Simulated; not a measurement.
## Nb_C (−1) in a 128-atom cell of C (Fd-3m)

Wanted: the geometry of Nb_C at charge −1 in C (Fd-3m), and the states that it brings. We take a cell of 128 host atoms with 1 C taken out and 1 Nb put in.

Calculated with an electronic-structure code; plane-wave PAW DFT, PBEsol; relaxation and single points of a defect supercell at fixed charge in a uniform background.

## 1. Set-up

The cell holds 128 atoms: 127 C and 1 Nb. Cell: a = 10.052 Å, b = 10.052 Å, c = 10.052 Å, α = 60.0°, β = 60.0°, γ = 60.0°. It derives from C (space group Fd-3m). Nearest the centre at fractional (0.500, 0.500, 0.500): Nb85 at 0.00 Å, C86 at 1.54 Å, C54 at 1.54 Å, C78 at 1.54 Å, C84 at 1.54 Å, C53 at 2.51 Å, C55 at 2.51 Å, C83 at 2.51 Å. The cell carries charge −1.

Known beforehand: the electronic dielectric constant, 5.87, and the static one, 5.87, from a response run on this crystal (DFPT, PBEsol) at that run's own cell.

The cell's shortest repeat is 10.1 Å.

The total moment is held at 2 μB.

## 2. Geometry, PBEsol

Each atom starts 0.05 Å or so off its site in a random direction: a symmetric start keeps its symmetry, and would miss off-centre moves and Jahn–Teller distortions. Forces are taken at one point at (¼, ¼, ¼). The cell holds 1 electron more than the neutral one, with a uniform background that keeps it neutral on the whole. The moment is locked at 2 μB to get this spin state; other moments, where tried, are runs of their own.

qm1_M2.relax/input.yaml

```yaml
crystal:
  lattice:
    - [0.0, 7.10752372, 7.10752372]
    - [7.10752372, 0.0, 7.10752372]
    - [7.10752372, 7.10752372, 0.0]
  atoms:
    - { symbol: C, position: [0.0, 0.0, 0.0] }
    - { symbol: C, position: [0.0625, 0.0625, 0.0625] }
[... 19 atom lines left out ...]
    - { symbol: C, position: [0.0625, 0.5625, 0.5625] }
[... 1 atom line left out ...]
    - { symbol: C, position: [0.0625, 0.5625, 0.8125] }
[... 21 atom lines left out ...]
    - { symbol: C, position: [0.3125, 0.3125, 0.5625] }
    - { symbol: C, position: [0.25, 0.25, 0.75] }
    - { symbol: C, position: [0.3125, 0.3125, 0.8125] }
[... 3 atom lines left out ...]
    - { symbol: C, position: [0.3125, 0.5625, 0.3125] }
    - { symbol: C, position: [0.25, 0.5, 0.5] }
    - { symbol: C, position: [0.3125, 0.5625, 0.5625] }
    - { symbol: C, position: [0.25, 0.5, 0.75] }
    - { symbol: C, position: [0.3125, 0.5625, 0.8125] }
[... 2 atom lines left out ...]
    - { symbol: C, position: [0.25, 0.75, 0.25] }
    - { symbol: C, position: [0.3125, 0.8125, 0.3125] }
    - { symbol: C, position: [0.25, 0.75, 0.5] }
    - { symbol: C, position: [0.3125, 0.8125, 0.5625] }
    - { symbol: C, position: [0.25, 0.75, 0.75] }
[... 6 atom lines left out ...]
    - { symbol: C, position: [0.5625, 0.0625, 0.5625] }
[... 1 atom line left out ...]
    - { symbol: C, position: [0.5625, 0.0625, 0.8125] }
[... 3 atom lines left out ...]
    - { symbol: C, position: [0.5625, 0.3125, 0.3125] }
    - { symbol: C, position: [0.5, 0.25, 0.5] }
    - { symbol: C, position: [0.5625, 0.3125, 0.5625] }
    - { symbol: C, position: [0.5, 0.25, 0.75] }
    - { symbol: C, position: [0.5625, 0.3125, 0.8125] }
[... 1 atom line left out ...]
    - { symbol: C, position: [0.5625, 0.5625, 0.0625] }
    - { symbol: C, position: [0.5, 0.5, 0.25] }
    - { symbol: C, position: [0.5625, 0.5625, 0.3125] }
    - { symbol: Nb, position: [0.5, 0.5, 0.5] }
    - { symbol: C, position: [0.5625, 0.5625, 0.5625] }
    - { symbol: C, position: [0.5, 0.5, 0.75] }
    - { symbol: C, position: [0.5625, 0.5625, 0.8125] }
[... 1 atom line left out ...]
    - { symbol: C, position: [0.5625, 0.8125, 0.0625] }
    - { symbol: C, position: [0.5, 0.75, 0.25] }
    - { symbol: C, position: [0.5625, 0.8125, 0.3125] }
    - { symbol: C, position: [0.5, 0.75, 0.5] }
    - { symbol: C, position: [0.5625, 0.8125, 0.5625] }
[... 7 atom lines left out ...]
    - { symbol: C, position: [0.8125, 0.0625, 0.5625] }
[... 4 atom lines left out ...]
    - { symbol: C, position: [0.75, 0.25, 0.25] }
    - { symbol: C, position: [0.8125, 0.3125, 0.3125] }
    - { symbol: C, position: [0.75, 0.25, 0.5] }
    - { symbol: C, position: [0.8125, 0.3125, 0.5625] }
    - { symbol: C, position: [0.75, 0.25, 0.75] }
[... 2 atom lines left out ...]
    - { symbol: C, position: [0.8125, 0.5625, 0.0625] }
    - { symbol: C, position: [0.75, 0.5, 0.25] }
    - { symbol: C, position: [0.8125, 0.5625, 0.3125] }
    - { symbol: C, position: [0.75, 0.5, 0.5] }
[... 5 atom lines left out ...]
    - { symbol: C, position: [0.75, 0.75, 0.25] }
[... 4 atom lines left out ...]
    - { symbol: C, position: [0.8125, 0.8125, 0.8125] }
  host:
    repeats: [4, 4, 4]
    atoms:
      - { symbol: C, position: [0.0, 0.0, 0.0] }
      - { symbol: C, position: [0.25, 0.25, 0.25] }
total_charge: -1
basis:
  ecutwfc: 420
  xc_grid: 2
hamiltonian:
  xc: pbesol
  pseudopotentials: { kind: paw, paw: { folder: soft_1 }, xc_functional: pbe }
kpoints:
  mp_grid: { grid: [1, 1, 1], shift: [0.25, 0.25, 0.25] }
magnetization:
  spin_polarized: true
  initial_magnetization: 2
  spin_locking: { lock_magnetization: hard }
scf:
  occupations: { method: fixed }
  max_iter: 60
output:
  forces: true
  charged_corrections:
    epsilon: 5.87
    static_epsilon: 5.87
    defect_position: [0.5, 0.5, 0.5]
relax:
  f_tol: 0.02
  max_steps: 80
  random_displacement: { amplitude: 0.05, seed: 8261 }
checkpoint:
  write: "../qm1_M2.relax.run"
  compress: false
  write_wavefunctions: true
  write_every: 100000
```

On the command line:

```sh
$ dft run input.yaml --threads 4 --pin off --max-ram 15073MiB --backend cpu --events-out ev --progress --plain --runs-dir out
```

Numbers of over 12 decimals in the logs are rounded to 6 here.

The program printed:

```text
[... repeated set-up lines and file paths are left out, and long positions are rounded to six places ...]
Engine: dft, x86_64-unknown-linux-gnu
Pseudopotentials: kind: paw
Pseudopotential: C, paw, valence charge 4, recommended cutoff 420 eV (normal), soft_1/C.paw
Pseudopotential: Nb, paw, valence charge 13, recommended cutoff 420 eV (normal), soft_1/Nb.paw
Functional definition: PBEsol
  exchange = pbesol_x
  correlation = pbesol_c
Crystal: 128 atoms, lattice volume = 718.100 Å³
Basis set: ecut = 420 eV, 14163 PW (Γ), exchange–correlation on 144×144×144 points (8 copies of the dense FFT grid, shifted against one another)
Bands: 390, of which v1, the nominal top of the filled ones, is band 261 counted from 1 (260 counted from 0)
Symmetry: 1 space group operations
k-points: 1
Non-local potential: C, projectors of the file, l = 0: 2, l = 1: 2, l = 2: 1
Non-local potential: Nb, projectors of the file, l = 0: 3, l = 1: 2, l = 2: 2, l = 3: 1
PAW form: soft (Blöchl's): semilocal exchange-correlation on the pseudo side does not see the compensation charge
PAW frozen core: C, regenerated for the run's functional, and the local potential with it (the file was generated under x = pbe(κ = 0.804, μ = 0.219515), c = pbe(β = 0.066725))
PAW frozen core: Nb, regenerated for the run's functional, and the local potential with it (the file was generated under x = pbe(κ = 0.804, μ = 0.219515), c = pbe(β = 0.066725))
PAW one-centre angular grid: C, 110 points (default); XC on 64 Gauss nodes
PAW one-centre angular grid: Nb, 590 points (default); XC on 64 Gauss nodes
Initial density: superposition of atomic densities (chi_scale 0.1, normalization cell, long waves kept (reshape's long-wave potential 0.31 eV rms))
Starting moments: Σ|m| = 2 μB on 128 of 128 sites
Initial wavefunctions: pseudopotential atomic-orbital guess
Functional: x = pbesol(κ = 0.804, μ = 0.123457), c = pbesol(β = 0.046)
SCF iter   1: F=—  HF=-35820.228614 eV  |F-HF|=—  |Δ(HF+E_count)|=         —  Δρ=7.67e-2 (↑7.67e-2 ↓7.57e-2)  dr2=2.25e2  dr2_m=2.02e-2  M=2.000 μB ∫|m|=2.001 μB  β_m=0.30  ethr=3.10e-3  ⟨swp⟩=5.0  Hψ=2648  notcnv=0  defer=250
preconditioner: auto → Resta (q_TF=auto, 2.587 Å⁻¹)  ε∞=4.4  [insulator: Δε(μ)=0.542 eV  Ē_g=17.062 eV  n_scr=180 (ndim 8)  ℏωp=31.4 eV  f_vac=0.000  ε∞_Penn≈4.4]
spin=Collinear: Resta preconditioning applied to the charge; magnetization (m = ρ↑ − ρ↓) channel mixes plain (no charge-response kernel on spin).
SCF iter   2: F=—  HF=-35785.438128 eV  |F-HF|=—  |Δ(HF+E_count)|=    3.48e1  Δρ=5.32e-2 (↑5.32e-2 ↓5.31e-2)  dr2=6.72e1  dr2_m=3.38e-1  M=2.000 μB ∫|m|=2.024 μB  β_m=0.50  ethr=3.10e-3  ⟨swp⟩=3.0  Hψ=1337  notcnv=0  defer=250
SCF iter   3: F=—  HF=-35764.561877 eV  |F-HF|=—  |Δ(HF+E_count)|=    2.09e1  Δρ=1.78e-2 (↑1.78e-2 ↓1.77e-2)  dr2=9.07e0  dr2_m=4.67e-3  M=2.000 μB ∫|m|=2.118 μB  β_m=0.57  ethr=3.10e-3  ⟨swp⟩=2.0  Hψ=1322  notcnv=0  defer=249
SCF iter   4: F=—  HF=-35761.799170 eV  |F-HF|=—  |Δ(HF+E_count)|=    2.76e0  Δρ=4.41e-3 (↑3.38e-3 ↓4.41e-3)  dr2=2.48e-1  dr2_m=2.24e-2  M=2.000 μB ∫|m|=2.191 μB  β_m=0.73  ethr=1.74e-3  ⟨swp⟩=4.0  Hψ=1326  notcnv=0  defer=252
SCF iter   5: F=—  HF=-35761.872717 eV  |F-HF|=—  |Δ(HF+E_count)|=   7.35e-2  Δρ=1.18e-3 (↑9.57e-4 ↓1.18e-3)  dr2=1.39e-2  dr2_m=1.76e-3  M=2.000 μB ∫|m|=2.163 μB  β_m=0.81  ethr=4.75e-5  ⟨swp⟩=3.0  Hψ=1323  notcnv=0  defer=254
SCF iter   6: F=—  HF=-35761.881261 eV  |F-HF|=—  |Δ(HF+E_count)|=   8.54e-3  Δρ=1.70e-4 (↑1.70e-4 ↓1.49e-4)  dr2=4.91e-4  dr2_m=1.72e-5  M=2.000 μB ∫|m|=2.152 μB  β_m=0.80  ethr=2.66e-6  ⟨swp⟩=2.5  Hψ=1066  notcnv=0  defer=254
SCF iter   7: F=—  HF=-35761.880614 eV  |F-HF|=—  |Δ(HF+E_count)|=   6.47e-4  Δρ=5.19e-5 (↑4.97e-5 ↓5.19e-5)  dr2=3.68e-5  dr2_m=2.76e-6  M=2.000 μB ∫|m|=2.151 μB  β_m=0.84  ethr=9.40e-8  ⟨swp⟩=2.0  Hψ=1120  notcnv=0  defer=254
SCF iter   8: F=—  HF=-35761.880627 eV  |F-HF|=—  |Δ(HF+E_count)|=   1.30e-5  Δρ=1.17e-5 (↑1.17e-5 ↓1.15e-5)  dr2=2.26e-6  dr2_m=2.09e-7  M=2.000 μB ∫|m|=2.150 μB  β_m=0.84  ethr=1.92e-9  ⟨swp⟩=4.0  Hψ=1848  notcnv=0
SCF iter   9: F=-35761.880628 eV  HF=-35761.880628 eV  |F-HF|=1.46e-8  |Δ(HF+E_count)|=   5.28e-7  Δρ=2.63e-6 (↑2.51e-6 ↓2.63e-6)  dr2=9.98e-8  dr2_m=1.57e-8  M=2.000 μB ∫|m|=2.150 μB  ethr=4.33e-10  ⟨swp⟩=3.0  Hψ=1402  notcnv=0
SCF 1 converged in 9 iterations: F = -35761.880628 eV  dr2 = 9.98e-8
  greatest PAW one-centre occupation: 0.997 electrons in one spin orbital (limit 2), on the Nb atom at site 84 (counted from 0), in its partial waves of l = 0
relax step   1: F+E_penalty+E_count = -35761.88062774 eV  Δ(F+E_penalty+E_count) = +0.000e0 eV  max|allowed force component| = 2.041e1 eV/Å  Δτ_max = 0.0000 Å  (9 SCF iters, dr2 threshold 1.00e-5 eV, accepted)
[... the SCF cycles and remarks between the steps are left out from here to the last step ...]
relax step   2: F+E_penalty+E_count = -35782.82373650 eV  Δ(F+E_penalty+E_count) = -2.094e1 eV  max|allowed force component| = 8.692e0 eV/Å  Δτ_max = 0.1971 Å  (6 SCF iters, dr2 threshold 1.00e-4 eV, accepted)
relax step   3: F+E_penalty+E_count = -35788.56903592 eV  Δ(F+E_penalty+E_count) = -5.745e0 eV  max|allowed force component| = 9.392e-1 eV/Å  Δτ_max = 0.1776 Å  (6 SCF iters, dr2 threshold 1.00e-4 eV, accepted)
relax step   4: F+E_penalty+E_count = -35788.67533652 eV  Δ(F+E_penalty+E_count) = -1.063e-1 eV  max|allowed force component| = 2.622e-1 eV/Å  Δτ_max = 0.0336 Å  (5 SCF iters, dr2 threshold 5.51e-5 eV, accepted)
relax step   5: F+E_penalty+E_count = -35788.66533506 eV  Δ(F+E_penalty+E_count) = +1.000e-2 eV  max|allowed force component| = 3.317e-1 eV/Å  Δτ_max = 0.0230 Å  (5 SCF iters, dr2 threshold 4.30e-6 eV, rejected (line search))
relax step   6: F+E_penalty+E_count = -35788.67939429 eV  Δ(F+E_penalty+E_count) = -4.058e-3 eV  max|allowed force component| = 7.809e-2 eV/Å  Δτ_max = 0.0115 Å  (6 SCF iters, accepted)
relax step   7: F+E_penalty+E_count = -35788.67985762 eV  Δ(F+E_penalty+E_count) = -4.633e-4 eV  max|allowed force component| = 1.372e-2 eV/Å  Δτ_max = 0.0012 Å  (4 SCF iters, dr2 threshold 4.75e-7 eV, accepted)
iter 1 solved again at ethr=2.12e-11 eV; its pass at ethr=3.10e-3 eV (dr2=1.11e-7 eV) is discarded
SCF iter   1: F=—  HF=-35788.679858 eV  |F-HF|=—  |Δ(HF+E_count)|=         —  Δρ=2.26e-6 (↑2.26e-6 ↓2.16e-6)  dr2=1.10e-7  dr2_m=3.07e-9  M=2.000 μB ∫|m|=2.155 μB  β_m=0.30  ethr=2.12e-11  ⟨swp⟩=1.0  Hψ=1744  notcnv=0  defer=244
iter 2 did not close the SCF: its close was put off for a magnetic moment that had not settled (scf_convergence_deferred on its scf_iter line)
SCF iter   2: F=-35788.679858 eV  HF=-35788.679858 eV  |F-HF|=2.04e-8  |Δ(HF+E_count)|=   5.72e-9  Δρ=1.68e-6 (↑1.68e-6 ↓1.64e-6)  dr2=5.85e-8  dr2_m=1.65e-9  M=2.000 μB ∫|m|=2.155 μB  β_m=0.65  ethr=1.92e-11  ⟨swp⟩=2.0  Hψ=1430  notcnv=0
SCF iter   3: F=-35788.679858 eV  HF=-35788.679858 eV  |F-HF|=8.88e-10  |Δ(HF+E_count)|=   4.10e-9  Δρ=2.65e-7 (↑2.65e-7 ↓2.30e-7)  dr2=1.89e-9  dr2_m=2.56e-11  M=2.000 μB ∫|m|=2.155 μB  ethr=1.12e-11  ⟨swp⟩=1.5  Hψ=1846  notcnv=0
SCF 8 converged in 3 iterations: F = -35788.679858 eV  dr2 = 1.89e-9
relax step   8: F+E_penalty+E_count = -35788.67985765 eV  Δ(F+E_penalty+E_count) = -3.498e-8 eV  max|allowed force component| = 1.372e-2 eV/Å  Δτ_max = 0.0000 Å  (3 SCF iters, accepted)
NSCF: frozen V_eff on 1 k-points
the band table was solved once a step of the walk had ended and its energy, with any forces and stress, was formed, with the checks that follow a solve (3675 applications of the Hamiltonian). They found nothing against the state; [...]
SCF converged after 3 iterations
Magnetization: 2.0000 μB (262.0000 up, 260.0000 down)
Absolute magnetization: 2.1567 μB (∫|ρ↑−ρ↓|, with the PAW one-centre terms)
Spin contamination: 0.0047 ħ² per cell (⟨S²⟩ above its minimum at these occupations)
Per-site moments (μB) at R_I (Å): [(-1.0154444698237782e-5, 0.634475), (-9.216397448747581e-5, 0.634142), (0.00028996, 0.633989), [... 125 left out ...]
Free energy (F): -35788.679858 eV
Harris-Foulkes:  -35788.679858 eV  (|F-HF|=8.88e-10)
Internal energy: -35788.679858 eV  (E = F + TS)
E sigma→0 (E₀):  -35788.679858 eV
Fermi energy:    16.806583 (↑ 16.806583, ↓ 14.327908) eV
--- Per-component energies (eV) ---
  E_band       = 2358.634674
  E_kinetic    = 11921.396841
  E_local      = -7675.401454  (includes V_loc(G=0)·N_el)
  E_nonlocal   = 3032.238381
  E_hartree    = 1958.253268
  E_xc         = -6225.105735
  E_vxc        = -7710.719398  (∫ρ·V_xc dr)
  E_paw        = -15239.947095  (= ΣΔE_a)
  E_vpaw       = -1125.388146  (= ΣTr[D̂ρ^β])
  E_aug_tail   = 0.002648  (compensation charges beyond the density's cutoff)
  E_ewald      = -23562.985183
  E_core_change = 2.868471  (= ΣΔE_core)
  E_smearing   = -0.000000  (= −TS)
  E_closure    = -0.000000  (closes the sum)
  E_deformation_potential = -22.292421  (in the stress; not in F)
  Σ components = -35788.679858   (vs F -35788.679858, Δ=0.00e0)
--- Forces (eV/Å), atoms counted from 1 ---
  atom   1  C     -0.00170085    -0.00010494    -0.00137657
  atom   2  C      0.00096245    -0.00119579     0.00007175
  [... 50 atoms left out ...]
  atom  53  C     -0.00023399     0.00375182     0.00476387
  atom  54  C     -0.00054551     0.00111573    -0.00103700
  atom  55  C      0.00137723     0.00162644    -0.00181375
  [... 5 atoms left out ...]
  atom  61  C      0.00294880    -0.00237950     0.00340786
  [... 16 atoms left out ...]
  atom  78  C     -0.01310732     0.00663583    -0.00921367
  atom  79  C      0.00655418     0.00012960    -0.00048189
  [... 4 atoms left out ...]
  atom  84  C     -0.00514909    -0.00217721    -0.00368452
  atom  85  Nb     0.00229613    -0.00406186     0.00237305
  atom  86  C     -0.01340656    -0.00693489    -0.01372157
  atom  87  C      0.00226684     0.00055436     0.00330996
  [... 41 atoms left out ...]
  max |Σ_I F_I| component: 1.12e-5 eV/Å
--- Charged-cell corrections in eV (Makov–Payne, q = -1.000 e, ε = 5.870) ---
  F (periodic)     = -35788.679858  (uncorrected; the corrections below are reported, never added to it)
  E_corr1          = +0.395605  (monopole, q²α_M/2εL)
  F Makov-Payne    = -35788.284253  (F + E_corr1; no measured alignment; for a localised charge, not one spread in a band: unchecked)
  no potential alignment in this run, which stands beside a crystal: run the host's input off dft write-host-input, and read the two finished runs by dft place-levels (neither reads a slab, a wire or a sheet, whose cell leaves a vacuum)
--- Band table (eV) ---
  k-point 0 ↑: bands = ["-37.4031", "-14.3569", "-14.3485", "-14.3484", [... 382 left out ...] "24.6762", "24.7848", "24.7849", "24.8036"]
  k-point 0 ↓: bands = ["-36.6696", "-13.5486", "-13.5483", "-13.5230", [... 382 left out ...] "24.6877", "24.7992", "24.7992", "24.8115"]
--- Relaxed structure (8 steps of the walk, 7 accepted, 0 SCFs on fresh bases) ---
  F+E_penalty+E_count = -35788.67985765 eV   max|allowed force component| = 1.372e-2 eV/Å
  atoms:
    - { symbol: C, position: [0.000527, -0.000621, 0.000117] }
    - { symbol: C, position: [0.063087, 0.061929, 0.062674] }
    [... 50 atoms left out ...]
    - { symbol: C, position: [0.242832, 0.501094, 0.501843] }
    - { symbol: C, position: [0.270187, 0.576378, 0.577115] }
    - { symbol: C, position: [0.243456, 0.500869, 0.754222] }
    [... 5 atoms left out ...]
    - { symbol: C, position: [0.243446, 0.753483, 0.501614] }
    [... 16 atoms left out ...]
    - { symbol: C, position: [0.577498, 0.269135, 0.577095] }
    - { symbol: C, position: [0.502032, 0.242296, 0.754217] }
    [... 4 atoms left out ...]
    - { symbol: C, position: [0.577528, 0.576381, 0.269798] }
    - { symbol: Nb, position: [0.499817, 0.498746, 0.499429] }
    - { symbol: C, position: [0.576817, 0.575688, 0.576404] }
    - { symbol: C, position: [0.502337, 0.501180, 0.754024] }
    [... 41 atoms left out ...]
```

Run time: 2.2 min. Hardware: 4 threads of Intel Xeon 6975P-C (Granite Rapids), shared host; peak memory 3.4 GiB; 8.3 min of CPU time.

Step by step:

```
step  energy less that of the first step (eV)  largest force component (eV/Å)
   1                                   0.0000                         20.4091
   2                                 -20.9431                          8.6923
   3                                 -26.6884                          0.9392
   4                                 -26.7947                          0.2622
   5                                 -26.7847                          0.3317
   6                                 -26.7988                          0.0781
   7                                 -26.7992                          0.0137
   8                                 -26.7992                          0.0137
```

Relaxation step 5 was tried and not accepted.

The atoms that moved most (Å, from the sites as typed, ahead of the random displacement, the mean shift of all atoms taken out):

```
atom      dx      dy      dz  length
 C54   0.206  -0.202  -0.202   0.352
 C84  -0.202  -0.202   0.206   0.352
 C78  -0.201   0.205  -0.201   0.351
 C86   0.196   0.196   0.196   0.339
 C53   0.024  -0.043  -0.043   0.065
 C83  -0.043  -0.043   0.024   0.065
 C77  -0.043   0.024  -0.043   0.065
 C93   0.040   0.025   0.040   0.062
```

The largest force component ends at 0.0137 eV/Å, within the tolerance of 0.02 eV/Å. The energy fell by 26.80 eV, counted from the randomly displaced start.

Neighbours of Nb85 at the end:

```
atom  distance (Å)
 C78         1.885
 C54         1.885
 C84         1.885
 C86         1.895
 C53         2.559
 C83         2.559
 C77         2.560
 C61         2.569
 C91         2.569
 C55         2.569
C115         2.569
 C79         2.569
C109         2.570
 C93         2.584
 C87         2.584
C117         2.584
```

(Part 1 of 2 ends here.)

[Logs are printed without paths, hosts, clocks, repeated set-up lines and the standing remarks that a program may print on its own settings, such as how far it seeks lower states.]

[Hosts, paths, dates, database ids (printed as entryN), source tags and the programs' standing remarks are cut or masked in the printed files.]

[A defect's name tells the site on which it was built; relaxed atoms can leave that site.]

[For some hosts the program warned that the k-mesh of the response run may be too coarse for force constants and the static dielectric constant; such warnings are not shown here.]
